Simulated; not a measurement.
## Ge (Fd-3m, 2 atoms in the cell): mode 6 against volume, fitted and tested on a withheld row

System: Ge (Fd-3m, 2 atoms in the cell), 2 Ge in the cell. From the study “Phonons of Ge (Fd-3m, 2 atoms in the cell) against volume”.

Method: DFT LDA, scalar-relativistic, plane waves, PAW; PAW set soft_1. Settings shared by all rows: cutoff 420 eV, Gaussian occupations. At volume ratio 1.04 and 1.06 the gap on the mesh is under 0.05 eV, where mesh and smearing no longer suit, so these members are left out. These are harmonic frequencies at zero temperature: anharmonic shifts, linewidths and thermal expansion are left out. The PAW files were made for PBE; the program adapts parts of them to the functional of the run, but their partial waves stay those of PBE, an approximation that was not tested in this session. Only the zone centre was solved, so an instability at another wavevector cannot show here. The k mesh is shifted off Γ, so the gap on the mesh misses a band edge that lies there.

Each mode is tracked from rest by its pattern, and modes that stay within 0.3 cm⁻¹ of each other stand once; members with a gap under 0.05 eV are left out; shape and atoms are relaxed in each cell where symmetry leaves them free; all runs use 12×12×12 k points and Gaussian smearing of 0.015 eV.

Results; the value marked ? is withheld:

| volume (Å³/atom) | mode 6 (cm⁻¹) |
| --- | --- |
| 19.985 | ? |
| 20.429 | 321.18 |
| 20.873 | 314.00 |
| 21.317 | 307.02 |
| 21.762 | 300.37 |
| 21.984 | 297.12 |
| 22.206 | 293.91 |
| 22.65 | 287.65 |

**Question.** Fit the rows given and predict the mode 6 at volume = 19.985 Å³/atom.

**Law.** A mode obeys ln ω = const − γ ln V where its Grüneisen parameter γ is constant; over this range γ drifts, so a cubic in u = ln(V/21.762) is fitted. In symbols, ln ω = c0 + c1 u + c2 u² + c3 u³, with mode 6 in cm⁻¹.

**Fit.** Least squares on 7 rows gives c0 = 5.70498, c1 = -1.0701, c2 = -0.23733 and c3 = -1.3731.

| volume (Å³/atom) | ln ω | computed | fit | computed − fit |
| --- | --- | --- | --- | --- |
| 20.429 | 5.7720 | 321.18 | 321.186 | -0.006 |
| 20.873 | 5.7494 | 314.00 | 313.971 | 0.029 |
| 21.317 | 5.7269 | 307.02 | 307.047 | -0.027 |
| 21.762 | 5.7050 | 300.37 | 300.359 | 0.011 |
| 21.984 | 5.6941 | 297.12 | 297.107 | 0.013 |
| 22.206 | 5.6833 | 293.91 | 293.906 | 0.004 |
| 22.65 | 5.6617 | 287.65 | 287.641 | 0.009 |

At u = 0 the slope gives γ = −c1 = 1.07, and γ changes by −2 c2 = 0.475 per unit of ln V.

**Prediction.** At volume = 19.985 Å³/atom, the fit gives ln ω = 5.7953, so the law predicts 328.738 cm⁻¹. The computed value is 328.65 cm⁻¹, 0.088 below the prediction (under 0.1 % of it). The row lies beyond the fitted rows, so this is an extrapolation.

Measured cost of this study's runs, whether or not they are used above (LDA, Ge, 2 atoms, cutoff 420 eV), all on 4 threads of Intel Xeon Platinum 8488C (Sapphire Rapids), shared host:

| run | k-mesh | runs | wall time |
| --- | --- | --- | --- |
| cell relaxation | 14×14×14 | 1 | 3.3 s |
| cell relaxation | 12×12×12 | 8 | 2.8 to 4.3 s each |
| DFPT phonons | 12×12×12 | 8 | 11 to 12 s each |

[Hosts, paths, dates, database ids (printed as entryN), source tags and the programs' standing remarks are cut or masked in the printed files.]
